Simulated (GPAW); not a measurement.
# Angle-resolved view of monolayer T-PtSe2, strain +5 %, part 3 of 3

Wanted: the bands by layer, the work function or ionisation potential, and valence spectra of monolayer T-PtSe2, strain +5 %. Spin–orbit coupling is left out of the bands unless a step names it.

GPAW 26.7.0; DFT, PBEsol, PAW datasets of GPAW, plane waves, scalar-relativistic.

So far, gap on the k-mesh (eV): step 2 (relaxation) 1.28.

## Step 3: Layer-resolved bands, DOS and potential (continued)

Peaks of A(k,E) at the labelled points: for each region the eleven nearest the zero at most, each over 6 % of that point's highest, and the highest may be left out; weight and spread sum the levels within three half widths or 0.3 eV, so near peaks share levels. Peaks of the spectral function, the first 40 of 68 rows:

```csv
point,weight on,E (eV),A (1/eV),weight near the peak,rms spread of levels (eV)
K,total,-5.56,2.37,1,0
K,total,-4.92,4.421,2,0
K,total,-3.52,4.41,2,0
K,total,-2.7,2.436,1,0
K,total,-2.04,2.456,1,0
K,total,-1.3,4.384,2,0
K,total,1.54,4.256,2,0
K,top,-5.56,0.101,0.04,0
K,top,-4.92,0.234,0.105,0
K,top,-3.52,0.51,0.236,0
K,top,-2.68,0.097,0.029,0
K,top,-2.04,0.257,0.106,0
K,top,-1.3,0.591,0.272,0
K,top,1.54,0.669,0.315,0
K,middle,-5.56,0.981,0.418,0
K,middle,-4.92,1.611,0.722,0
K,middle,-3.52,2.407,1.106,0
K,middle,-2.7,1.034,0.432,0
K,middle,-2.04,0.388,0.11,0
K,middle,-1.3,1.985,0.92,0
K,middle,1.54,1.17,0.548,0
Γ,total,-5.46,4.36,2,0
Γ,total,-4.8,2.36,1,0
Γ,total,-2.98,4.308,2,0
Γ,total,-1.14,2.596,1,0
Γ,total,-0.56,5.846,3,0.055
Γ,total,2.5,4.298,2,0
Γ,total,4.14,2.288,1,0
Γ,top,-5.46,0.102,0.039,0
Γ,top,-4.8,0.373,0.174,0
Γ,top,-1.14,0.365,0.144,0
Γ,top,-0.62,0.694,0.361,0.058
Γ,top,2.5,0.464,0.214,0
Γ,top,4.14,0.538,0.241,0
Γ,middle,-5.46,2.458,1.137,0
Γ,middle,-4.8,0.995,0.407,0
Γ,middle,-2.98,2.555,1.196,0
Γ,middle,-1.14,0.521,0.182,0
Γ,middle,-0.6,1.39,0.73,0.058
Γ,middle,2.5,0.839,0.389,0
```

From the valence-band maximum. Planar mean, electrostatic potential against z:

```csv
z (Å),"planar mean, electrostatic potential (eV)"
0.0,5.57
0.5,5.57
1.0,5.57
1.5,5.57
2.0,5.57
2.5,5.57
3.0,5.57
3.5,5.57
4.0,5.56
4.5,5.56
5.0,5.54
5.5,5.48
6.0,5.19
6.5,3.94
7.0,-1.15
7.5,-13.0
8.0,-9.24
8.5,-11.2
9.0,-11.6
9.5,-8.87
10.0,-13.4
10.5,-1.77
11.0,3.78
11.5,5.16
12.0,5.47
12.5,5.54
13.0,5.56
13.5,5.56
14.0,5.57
14.5,5.57
15.0,5.57
15.5,5.57
16.0,5.57
16.5,5.57
17.0,5.57
```

The DOS has structure finer than the step of the table below, so its rows give means over 0.5 eV, whole bins alone (the curve runs from -15.4 to 6.01 eV). Peaks (eV: height): -12.49: 4.24, -5.29: 4.47, -4.69: 6.21, -3.59: 8.83, -2.59: 5.66, -1.59: 4.07, 1.71: 4.94.

Table of DOS by E, zero at the valence-band maximum; means over each step:

E (eV), DOS (states/eV/cell) and a bar:
```
    -15.0       0.00 
    -14.5       0.02 
    -14.0       0.66 ###
    -13.5       1.01 #####
    -13.0       1.72 #########
    -12.5       3.62 ###################
    -12.0       0.98 #####
    -11.5       0.00 
    -11.0       0.00 
    -10.5       0.00 
    -10.0       0.00 
     -9.5       0.00 
     -9.0       0.00 
     -8.5       0.00 
     -8.0       0.00 
     -7.5       0.00 
     -7.0       0.00 
     -6.5       0.02 
     -6.0       1.05 #####
     -5.5       2.83 ###############
     -5.0       4.22 ######################
     -4.5       3.22 #################
     -4.0       1.17 ######
     -3.5       5.83 ##############################
     -3.0       1.87 ##########
     -2.5       3.81 ####################
     -2.0       2.22 ###########
     -1.5       3.15 ################
     -1.0       2.76 ##############
     -0.5       2.64 ##############
      0.0       1.20 ######
      0.5       0.01 
      1.0       0.94 #####
      1.5       3.50 ##################
      2.0       2.69 ##############
      2.5       0.87 ####
      3.0       0.00 
      3.5       0.00 
      4.0       0.03 
      4.5       0.82 ####
      5.0       1.63 ########
      5.5       2.82 ##############
```

Electrostatic potential energy averaged over the atom's compensation charge by atom:

```csv
atom,electrostatic potential energy averaged over the atom's compensation charge (eV)
Se1,-184
Pt2,-94
Se3,-184
```

States with weight above 0.08 nearest the zero at K of the zone, within the window kept, -6.1 to 4.9 eV (levels that the program groups as degenerate share a row):

```csv
E (eV),"weight, total","weight, top","weight, middle"
-5.57,1.00,0.04,0.42
-4.91,2.00,0.10,0.72
-3.52,2.00,0.24,1.11
-2.69,1.00,0.03,0.43
-2.05,1.00,0.11,0.11
-1.30,2.00,0.27,0.92
1.55,2.00,0.32,0.55
```

States with weight above 0.08 nearest the zero at Γ of the zone, within the window kept, -6.1 to 4.9 eV (levels that the program groups as degenerate share a row):

```csv
E (eV),"weight, total","weight, top","weight, middle"
-5.46,2.00,0.04,1.14
-4.79,1.00,0.17,0.41
-2.97,2.00,0.01,1.20
-1.14,1.00,0.14,0.18
-0.65,1.00,0.21,0.38
-0.53,2.00,0.15,0.35
2.51,2.00,0.21,0.39
4.14,1.00,0.24,0.22
```

States with weight above 0.08 nearest the zero at M of the zone, within the window kept, -6.1 to 4.9 eV (levels that the program groups as degenerate share a row):

```csv
E (eV),"weight, total","weight, top","weight, middle"
-3.81,1.00,0.10,0.43
-3.75,1.00,0.12,0.26
-2.67,1.00,0.00,0.79
-2.59,1.00,0.01,0.66
-2.54,1.00,0.06,0.30
-2.04,1.00,0.11,0.37
-1.21,1.00,0.20,0.25
1.79,1.00,0.16,0.43
2.43,1.00,0.12,0.14
4.56,1.00,0.17,0.29
```

The largest force component on a free atom is 0.011 eV/Å, so the atoms are at rest for these settings too.

## Step 4: Summary of results

```
ionisation potential          : 5.57 eV
electron affinity (Kohn–Sham) : 4.65 eV
```

What this shows: The valence top of monolayer T-PtSe2, strain +5 % lies 5.57 eV below the vacuum and the lowest empty level 4.65 eV. The gap on the path is indirect, from a point between K and Γ to a point between Γ and M. The strain counts from the parent's lattice, not from this functional's own. Where the k-mesh misses a band edge that the path finds, ionisation potential and affinity are moved to the path's edges (step: bands). Spin–orbit coupling is left out, which matters for the heavy atoms here. The affinity uses the Kohn–Sham gap, which is too small, so the true affinity is lower and the true ionisation potential usually higher.

What the underlying runs cost (GPAW, PBEsol, PtSe2, 3 atoms, cutoff 420 eV), all on 2 MPI ranks of Intel Xeon at 2.80GHz (Skylake/Cascade Lake), shared host:

| run | k-mesh | wall time |
| --- | --- | --- |
| relaxation | 6×6×1 | 75 s |
| SCF and bands | 12×12×1 | 82 s |

[Logs are printed without paths, hosts, clocks, repeated set-up lines and the standing remarks that a program may print on its own settings, such as how far it seeks lower states.]

[Hosts, paths, dates, database ids (printed as entryN), source tags and the programs' standing remarks are cut or masked in the printed files.]

[Maps of the electrostatic potential energy from the unnamed code leave out the sawtooth potential of an applied field or a dipole correction, so their vacuum need not be flat; work functions include it.]
